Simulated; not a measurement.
# KMgH3 (Pm-3m): the dielectric response by several routes, part 2 of 2

Aim: the electronic dielectric constant of KMgH3 (Pm-3m) by perturbation theory, a sum over states and the RPA step of G0W0.

Linear response on LDA, plane waves, PAW. Known limits of the many-body steps: not at the basis limit; coarse k mesh.

So far. Step 2 (Response to a homogeneous field): One over ε∞ averages 0.26, near the quarter of exact exchange in PBE0. Step 3 (Independent-particle spectrum): The sum gives ε∞ = 3.96 without local fields.

### Step 3. Independent-particle spectrum (continued)

Level of this step: independent-particle optics on LDA, plane waves, PAW.

Independent particles, no local fields, Gaussian width 0.2 eV. The ε₁, xx=yy=zz by photon energy:

photon energy (eV), ε₁, xx=yy=zz and a bar from the least value:
```
      0.0        3.9 #############
      0.5        4.0 #############
      1.0        4.0 #############
      1.5        4.1 #############
      2.0        4.3 ##############
      2.5        4.5 ##############
      3.0        4.9 ###############
      3.5        5.5 #################
      4.0        6.8 ####################
      4.5        9.7 ###########################
      5.0       11.0 ##############################
      5.5        1.0 ######
      6.0       -0.3 ###
      6.5       -1.5 
      7.0       -1.0 #
      7.5       -0.6 ##
      8.0       -1.2 #
      8.5       -1.1 #
      9.0       -0.8 ##
      9.5       -0.3 ###
     10.0        0.0 ####
     10.5        0.2 ####
     11.0        0.3 ####
     11.5        0.2 ####
     12.0        0.4 #####
     12.5        0.1 ####
     13.0        0.4 #####
     13.5        0.5 #####
     14.0        0.6 #####
     14.5        0.8 #####
     15.0        0.9 ######
     15.5        1.1 ######
     16.0        1.3 #######
     16.5        1.2 #######
     17.0        1.2 #######
     17.5        1.4 #######
     18.0        1.1 ######
     18.5        0.9 ######
     19.0        0.9 ######
     19.5        0.6 #####
     20.0        1.1 ######
     20.5        1.1 ######
     21.0        1.2 ######
     21.5        0.8 ######
     22.0        1.1 ######
     22.5        0.7 #####
     23.0       -0.7 ##
     23.5       -0.3 ###
     24.0        0.1 ####
     24.5        0.2 ####
     25.0        0.2 ####
```

### Step 4. RPA screening from the G0W0 run

G0W0 replaces the xc potential by the self-energy, built once from these orbitals. Only a window of levels is corrected, while the sums run over the empty bands that the input names.

This step: G0W0 on LDA, plane waves, PAW.

Input file input.yaml:

```yaml
crystal:
  lattice:
    - [4.025, 0.0, 0.0]
    - [0.0, 4.025, 0.0]
    - [0.0, 0.0, 4.025]
  atoms:
    - { symbol: K, position: [0.0, 0.0, 0.0] }
    - { symbol: Mg, position: [0.5, 0.5, 0.5] }
    - { symbol: H, position: [0.0, 0.5, 0.5] }
    - { symbol: H, position: [0.5, 0.0, 0.5] }
    - { symbol: H, position: [0.5, 0.5, 0.0] }
kpoints:
  mp_grid: { grid: [4, 4, 4] }
hamiltonian:
  xc: lda
scf:
  occupations: { method: fixed }
gw:
  n_empty_bands: 418
  ecut_chi: 200.0
  qp_bands: [v2, c2]
  qp_kpoints: band_edges
  screening: { model: contour_deformation }
```

Run with:

```bash
$ dft run input.yaml --threads 3 --pin off --max-ram 92160MiB --backend cuda --events-out ev --progress --plain --runs-dir out --devices 1 --max-vram 13GiB
```

Numbers of over 12 decimals in the logs are rounded to 6 here.

The program printed:

```text
GPUs: using 1 of 1 available (devices: 1).
[...]
GPU FFT provider: cuFFT
GPU libraries: cuBLAS 13.8.2, cuFFT 12.4.0, cuSOLVER 12.3.4
Crystal: 5 atoms, lattice volume = 65.208 Å³
Basis set: ecut = 420 eV, 1309 PW (Γ)
Bands: 16, of which v1, the nominal top of the filled ones, is band 11 counted from 1 (10 counted from 0)
Symmetry: 48 space group operations
[...]
k-points: 10 of 64
[...]
1    13      8.2559    -4.8110    -4.1094    -9.9117  0.7962     9.2626     9.2471  root
[...]
9    10      0.8149   -14.5659     2.5334   -10.6111  0.7423    -0.6529    -0.6066  root
     9    11      0.8149   -14.5659     2.5334   -10.6111  0.7423    -0.6529    -0.6066  root
     9    12      5.0317    -5.8914    -3.5050   -10.2290  0.8070     5.8715     5.8642  root
     9    13      8.3310    -4.4530    -4.0479    -9.2929  0.7984     9.1332     9.1230  root
[key lines of the parts left out:]
SCF converged after 6 iterations
Free energy (F): -3446.284725 eV
Fermi energy:    2.974988 eV
```

It took 14 s on 1 × NVIDIA H100 80GB HBM3 (shared by 6 runs) with 3 threads of AMD EPYC 7R13 (Zen 3), shared host; peak memory 1.4 GiB.

Numbers from this step:

* bands summed: 429
* RPA ε∞ on this mesh (eigenvalues): 3.566, 3.566, 3.566
* plane waves in the screening matrix: 437
* G0W0 gap on the mesh: 4.381 eV
* k of the valence top: 0, 0, -0.5
* k of the conduction bottom: -0.5, -0.5, -0.5
* starting gap on the mesh: 2.057 eV
* least direct G0W0 gap on the computed points: 6.471 eV

The gap on the mesh goes from 2.06 eV to 4.38 eV, a correction of +2.32 eV. Between the two edge states, bare exchange in place of the xc potential would open the gap by 7.62 eV, and correlation takes back 5.30 eV.

Mean over the mesh in bins of 0.25 1/Å. Static inverse dielectric function, diagonal against length of q+G:

length of q+G (Å⁻¹), static inverse dielectric function, diagonal and a bar from the least value:
```
     0.50      0.335 
     0.82      0.404 ###
     1.24      0.512 ########
     1.51      0.577 ###########
     1.74      0.625 #############
     2.02      0.682 ################
     2.52      0.771 ####################
     2.79      0.817 ######################
     3.01      0.849 #######################
     3.52      0.902 ##########################
     3.76      0.919 ###########################
     4.00      0.932 ###########################
     4.25      0.944 ############################
     4.76      0.960 #############################
     5.01      0.966 #############################
     5.25      0.971 #############################
     5.75      0.978 #############################
     6.00      0.982 ##############################
     6.26      0.985 ##############################
     6.49      0.987 ##############################
     7.01      0.991 ##############################
     7.19      0.993 ##############################
```

### Step 5. The values together

Times are wall times on 1 × NVIDIA H100 80GB HBM3 (shared by 6 runs) with 3 threads of AMD EPYC 7R13 (Zen 3), shared host, good to a factor of about two.

| method | mesh | ε∞, low | middle | high | mean | time |
| --- | --- | --- | --- | --- | --- | --- |
| perturbation theory (local fields and xc kernel) | 6×6×6 (response on 216 points) | 3.79 | 3.79 | 3.79 | 3.79 | 16 s |
| sum over states (no local fields) | 6×6×6 | 3.96 | 3.96 | 3.96 | 3.96 | 9.8 s |
| RPA with local fields, on the GW mesh | 4×4×4 | 3.57 | 3.57 | 3.57 | 3.57 | 14 s |

### Step 6. What came out

```
perturbation theory (local fields and xc kernel) : 3.79, 3.79, 3.79
sum over states (no local fields)                : 3.96, 3.96, 3.96
RPA with local fields, on the GW mesh            : 3.57, 3.57, 3.57
```

In words: Mean Born effective charge: K1 0.98, Mg2 1.90, H3 -0.96 e. The most distinct maxima of the ε₂, xx=yy=zz lie at 5.3 and 22.7 eV, the highest at 5.3 eV. The most distinct maxima of the loss function, xx=yy=zz lie at 12.7, 19.5 and 23.7 eV, the highest at 23.7 eV. The sum without local fields gives 3.96 in the mean against 3.79 by perturbation theory; local fields lower ε∞ and the xc kernel gives part of it back, though the sum also carries the error of its own mesh. The RPA values on the 4×4×4 mesh average 0.94 times those of perturbation theory (means 3.57 and 3.79). Without the xc kernel RPA should lie a little lower, as the mean does. LDA usually puts the gap too low, which tends to raise ε∞. Ions are clamped, so the lattice part of the static constant is not in these numbers.

[Paths, hosts, dates, memory and timing lines, banners, echoed tables and standing remarks are left out of the program output.]

[Logs are printed without paths, hosts, clocks, repeated set-up lines and the standing remarks that a program may print on its own settings, such as how far it seeks lower states.]

[Runs of the session that timed out or met a known fault of the program may be left out.]

[Cells called generated may have been cut or substituted from an entry of the Crystallography Open Database or the Materials Project.]

[Hosts, paths, dates, database ids (printed as entryN), source tags and the programs' standing remarks are cut or masked in the printed files.]
